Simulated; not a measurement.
# H_Cl in NaCl (Fm-3m), charge 0, part 2 of 2

Wanted: the geometry of H_Cl at charge 0 in NaCl (Fm-3m), and the states that it brings. We take a cell of 54 host atoms with 1 Cl taken out and 1 H put in.

Plane-wave PAW DFT, PBEsol; relaxation and single points of a defect supercell.

So far: The structure; Relaxation, PBEsol.

### 3. Single point

Level of this step: plane-wave PAW DFT, PBEsol; single point of a neutral defect supercell on the structure relaxed with PBEsol; PAW set soft_1.

The relaxed structure is kept and the sampling changed to a 2×2×2 shifted mesh. This run also reports how far each state near the gap is spread.

The sampling is now a 2×2×2 shifted mesh.

The input, q0.point/input.yaml:

```yaml
crystal:
  checkpoint: "../q0.relax.run"
  host: checkpoint
basis:
  ecutwfc: 420
  xc_grid: 2
hamiltonian:
  xc: pbesol
  pseudopotentials: { kind: paw, paw: { folder: soft_1 }, xc_functional: pbe }
kpoints:
  mp_grid: { grid: [2, 2, 2], shift: [0.5, 0.5, 0.5] }
scf:
  occupations: { method: fermi_dirac, width: 0.01 }
  max_iter: 60
output:
  forces: true
  eigenvalues: true
  charged_corrections:
    epsilon: 2.56
    static_epsilon: 6.02
    defect_position: [0.5, 0.5, 0.5]
  eigenstates: { localisation: true }
  populations: true
  band_densities: [{ bands: [v1, v1] }, { bands: [c1, c1] }]
  write_density: true
  write_potential: true
  volumetric_format: npy
checkpoint:
  read: "../q0.relax.run"
  write: "../q0.point.run"
  compress: false
  write_wavefunctions: false
  write_every: 100000
```

Started as:

```console
> dft run input.yaml --threads 4 --pin off --max-ram 7536MiB --backend cpu --events-out ev --progress --plain --runs-dir out
```

Numbers of over 12 decimals in the logs are rounded to 6 here.

The log of the run:

```text
[...]
crystal.checkpoint: the structure is that of <dir>, a `relax` run, at its step 4: its result, under pbesol at a charge of 0 e; 54 atoms read, 0 with a starting moment; crystal.structure_sha256 for this input is
[...]
Crystal: 54 atoms, lattice volume = 1186.628 Å³
Basis set: ecut = 420 eV, 23289 PW (Γ), exchange–correlation on 160×160×160 points (8 copies of the dense FFT grid, shifted against one another)
Bands: 267, of which v1, the nominal top of the filled ones, is band 213 counted from 1 (212 counted from 0)
Symmetry: 1 space group operations
[...]
k-points: 4 of 8 (time reversal used)
[...]
SCF iter   5: F=-67539.113530 eV  HF=-67539.113530 eV  |F-HF|=6.64e-9  |Δ(HF+E_count)|=   6.00e-7  Δρ=2.70e-6  dr2=8.02e-8  ethr=2.35e-11  ⟨swp⟩=18.0  Hψ=9486  notcnv=0
SCF 1 converged in 5 iterations: F = -67539.113530 eV  dr2 = 8.02e-8
[...]
SCF converged after 5 iterations
Free energy (F): -67539.113530 eV
[...]
Internal energy: -67539.113530 eV  (E = F + TS)
E sigma→0 (E₀):  -67539.113530 eV
Fermi energy:    4.314200 eV
[...]
--- Forces (eV/Å), atoms counted from 1 ---
  atom   1  Na     0.00406994    -0.00271484     0.00311009
  atom   2  Cl     0.00489229     0.00132802     0.00226261
  [... 25 atoms left out ...]
  atom  28  H     -0.00078898    -0.00180646    -0.00212748
  atom  29  Na     0.00134941     0.00104418     0.00841425
  [... 2 atoms left out ...]
  atom  32  Cl    -0.00286175    -0.00529948     0.00475442
  atom  33  Na    -0.00041731     0.00653165     0.00086432
  [... 1 atom left out ...]
  atom  35  Na    -0.00849452    -0.00383840     0.00181667
  [... 4 atoms left out ...]
  atom  40  Cl    -0.00049286     0.00772536    -0.00070061
  [... 3 atoms left out ...]
  atom  44  Cl     0.00112854     0.00019616     0.00312930
  atom  45  Na     0.00912886    -0.00161178     0.00091445
  [... 1 atom left out ...]
  atom  47  Na    -0.00019500    -0.01272129    -0.00059900
  [... 3 atoms left out ...]
  atom  51  Na    -0.00007599     0.00236517    -0.01043111
  [... 3 atoms left out ...]
  max |Σ_I F_I| component: 1.84e-6 eV/Å
--- Band table (eV) ---
[...]
[... further k-points left out ...]
--- Löwdin populations: 54 sites ---
  site symbol       q [e]
     0     Na      8.3128
     1     Cl      7.6478
  [... 25 atoms left out ...]
    27      H      1.5366
    28     Na      8.3301
  [... 2 atoms left out ...]
    31     Cl      7.6487
    32     Na      8.3304
  [... 1 atom left out ...]
    34     Na      8.3303
  [... 4 atoms left out ...]
    39     Cl      7.6486
  [... 3 atoms left out ...]
    43     Cl      7.6487
    44     Na      8.3300
  [... 1 atom left out ...]
    46     Na      8.3300
  [... 3 atoms left out ...]
    50     Na      8.3304
  [... 3 atoms left out ...]
  spilling = 0.002463 (of n_electrons = 426.000000)
--- Band densities, each state counted as filled ---
  window                                       electrons  max residual (eV)  cut levels
  bands: [v1, v1]                               2.000000             1.7e-9           0
  bands: [c1, c1]                               2.000000             3.1e-4           0
```

Elapsed: 65 s, on 4 threads of Arm Neoverse V2, shared host; peak memory 5.2 GiB.

Reading the cycles: dr2 is the Hartree energy of the density residual (eV), the measure of convergence; HF is the Harris–Foulkes estimate of the energy, which meets the free energy F at convergence.

Under PBEsol at a 2×2×2 shifted mesh the largest force component on this structure is 0.01 eV/Å.

States next to the filling edge at the first k-point, on the run's own zero (eigenstates.tsv). The participation number counts the atoms that a state is spread over, of 54; bands count from 0.

| spin | band | energy (eV) | occupation | participation | largest share on | share |
| --- | --- | --- | --- | --- | --- | --- |
| both | 207 | 0.819 | 2.00 | 20.0 | Cl42 | 0.08 |
| both | 208 | 0.853 | 2.00 | 22.2 | Cl50 | 0.09 |
| both | 209 | 0.854 | 2.00 | 21.9 | Cl38 | 0.09 |
| both | 210 | 0.975 | 2.00 | 23.7 | Cl14 | 0.07 |
| both | 211 | 0.975 | 2.00 | 23.7 | Cl38 | 0.07 |
| both | 212 | 2.243 | 2.00 | 1.8 | H28 | 0.75 |
| both | 213 | 6.337 | 0.00 | 52.5 | Na1 | 0.02 |
| both | 214 | 7.381 | 0.00 | 44.9 | H28 | 0.05 |
| both | 215 | 7.678 | 0.00 | 23.6 | H28 | 0.11 |
| both | 216 | 7.679 | 0.00 | 23.7 | H28 | 0.11 |
| both | 217 | 7.950 | 0.00 | 45.0 | H28 | 0.06 |

Under PBEsol at the first k-point of a 2×2×2 shifted mesh, the highest filled state is spread over 2 of 54 atoms, and the lowest empty one, 4.09 eV above it, is spread over 53 of 54 atoms.

Löwdin populations of the atoms near the centre, and their excess over far atoms of the same element, which can also hold differences between inequivalent host sites (the log counts sites from 0):

| atom | distance from the centre (Å) | electrons | excess |
| --- | --- | --- | --- |
| H28 | 0.00 | 1.537 | - |
| Na51 | 2.68 | 8.330 | 0.018 |
| Na33 | 2.68 | 8.330 | 0.018 |
| Na35 | 2.68 | 8.330 | 0.018 |
| Na45 | 2.69 | 8.330 | 0.017 |
| Na29 | 2.69 | 8.330 | 0.017 |
| Na47 | 2.69 | 8.330 | 0.017 |
| Cl32 | 3.94 | 7.649 | 0.000 |

Smooth density of the highest filled band in the ac plane at fractional y = 0.500, through the centre, with atoms of Cl and H within 0.45 Å of it.

Ten steps, logarithmic in the rise over the least value, from '0' (0.0 Å⁻³) to '9' (1.1 Å⁻³), each cell a mean:
```
000000000000000000000000000000000
000000000000000000000000000000000
000110000000000011000000000000000
000000000000000000000000000000000
000000110000000110000000000000000
000000010000000001000000000000000
000000000000000000000000000000000
000000000000111100000000000000000
000000000001222221000000000000000
000000000001234443210000000000000
000000000001346776421000000000000
000110110001246898642100011011000
000010010000134688753210001000000
000000000000012456653210000000000
000000000000001223333210000000000
000000000000000011221100000000000
000000000000000000000000000000000
000000000000000000000000000000000
000000000000000010000000011000000
000000000000000000000000001000000
000000000000000010000000000011000
000000000000000001000000000001000
000000000000000000000000000000000
000000000000000000000000000000000
```
Columns run along a (11.9 Å), rows up along c (11.9 Å). Atoms in or near the plane, at fractional coordinates: Cl at (0.17, 0.17), Cl at (0.17, 0.50), Cl at (0.17, 0.83), Cl at (0.50, 0.17), H at (0.50, 0.50), Cl at (0.50, 0.83), Cl at (0.83, 0.17), Cl at (0.83, 0.50), Cl at (0.83, 0.83).

Smooth density of the lowest empty band in the ac plane at fractional y = 0.500, through the centre, with atoms of Cl and H within 0.45 Å of it.

Ten steps, logarithmic in the rise over the least value, from '0' (0.02 × 1e-2 Å⁻³) to '9' (2.03 × 1e-2 Å⁻³), each cell a mean:
```
554444445444322334444443333445555
541121244543202212345442023124555
531577523444236765234442157752355
531577762344326777623443157776234
443267763144432556641344325677414
454324542245543124421344432355313
455443112455555421001344444310123
444444444556655543333344444444444
432233455566655543333333223344544
420232245555555543333332012224454
421677413455556775333331046652344
430577640344446898643443036676134
443267652033334688755444314677403
444324552023333356665555431466403
455443211133333344556665554311113
444444433333333344556665555443334
433334444443322234555555443444444
420121244443200002455554211123454
422676423444225553134543146652345
431677651344325766523443157776234
543267773134433677751344326777414
555314653034443146641344432465214
555543111234554421001344544321235
555555443444444444333444444444555
```
Columns run along a (11.9 Å), rows up along c (11.9 Å). Atoms in or near the plane, at fractional coordinates: Cl at (0.17, 0.17), Cl at (0.17, 0.50), Cl at (0.17, 0.83), Cl at (0.50, 0.17), H at (0.50, 0.50), Cl at (0.50, 0.83), Cl at (0.83, 0.17), Cl at (0.83, 0.50), Cl at (0.83, 0.83).

Valence density in the ac plane at fractional y = 0.500, through the centre, with atoms of Cl and H within 0.45 Å of it. It is the smooth field of the valence electrons, not physical close to the nuclei.

Ten even steps from '0' (0.0 e/Å³) to '9' (1.6 e/Å³), each cell a mean:
```
000000000000000000000000000000000
001232100000013321000000133210000
002699620000037986200000379962000
002795872000027958720000279587200
000378895100003888951000037889510
000025774100000257741000002577410
000000121100000001210000000011100
000000000000000000000000000000000
000000000000000000000000000000000
001332100000000000000000133210000
003799620000001221000001379962000
002695873000001374100000279587200
000378895100000134200000038889510
000025774100000001100000002577410
000000111000000000000000000011100
000000000000000000000000000000000
000000000000000000000000000000000
001332100000013321000000233210000
003799620000037996200001379962000
002795872000027958730000279587200
000378895100003788951000037889510
000025774100000257641000002576410
000000111000000001110000000011100
000000000000000000000000000000000
```
Columns run along a (11.9 Å), rows up along c (11.9 Å). Atoms in or near the plane, at fractional coordinates: Cl at (0.17, 0.17), Cl at (0.17, 0.50), Cl at (0.17, 0.83), Cl at (0.50, 0.17), H at (0.50, 0.50), Cl at (0.50, 0.83), Cl at (0.83, 0.17), Cl at (0.83, 0.50), Cl at (0.83, 0.83).

From the caveats of place-levels on the PBEsol run of this state at a 2×2×2 shifted mesh, each cut to its opening words:

- charge 0: its alignment with the host at atomic sites is doubtful: the cell is too small to show whether the defect's potential has decayed: take a larger one

### 4. Outcome

```yaml
charge: 0
total_moment: none, the run has no spin polarisation
energy_gained_in_the_first_finished_relaxation_of_this_state_as_set_up: 0.22 eV, from the randomly displaced start
largest_displacement_from_the_ideal_sites: 0.12 Å
neighbours_of_h28: Na 2.68, Na 2.68, Na 2.68, Na 2.69, Na 2.69, Na 2.69 Å
move_of_h28_off_its_site: 0.00 Å
highest_filled_state_at_the_first_k_point: spread over 2 of 54 atoms
lowest_empty_state_at_the_first_k_point: 4.09 eV above it, spread over 53 of 54 atoms
```

**Reading.** At charge 0 the cell relaxes by 0.22 eV from its start (a figure that depends in part on that start) in its first finished relaxation; after the last one (PBEsol) atoms stand up to 0.12 Å from the ideal sites; at the first k-point the highest filled state is spread over 2 of 54 atoms and the lowest empty one lies 4.09 eV above it. place-levels (PBEsol) holds charge 0 at 0 μB, and puts (+1/0) at 0.93 eV and (0/−1) at 5.06 eV (with band filling) above the valence top, with a gap of 5.01 eV. The energy fell by 0.220 eV from the randomly displaced start; against the sites as typed, Na33 ends farthest off, by 0.12 Å, once the mean shift is taken out. Limits: PBEsol makes the gap too small and tends to spread out bound carriers.

[Logs are printed without paths, hosts, clocks, repeated set-up lines and the standing remarks that a program may print on its own settings, such as how far it seeks lower states.]

[Hosts, paths, dates, database ids (printed as entryN), source tags and the programs' standing remarks are cut or masked in the printed files.]

[A defect's name tells the site on which it was built; relaxed atoms can leave that site.]

[For some hosts the program warned that the k-mesh of the response run may be too coarse for force constants and the static dielectric constant; such warnings are not shown here.]
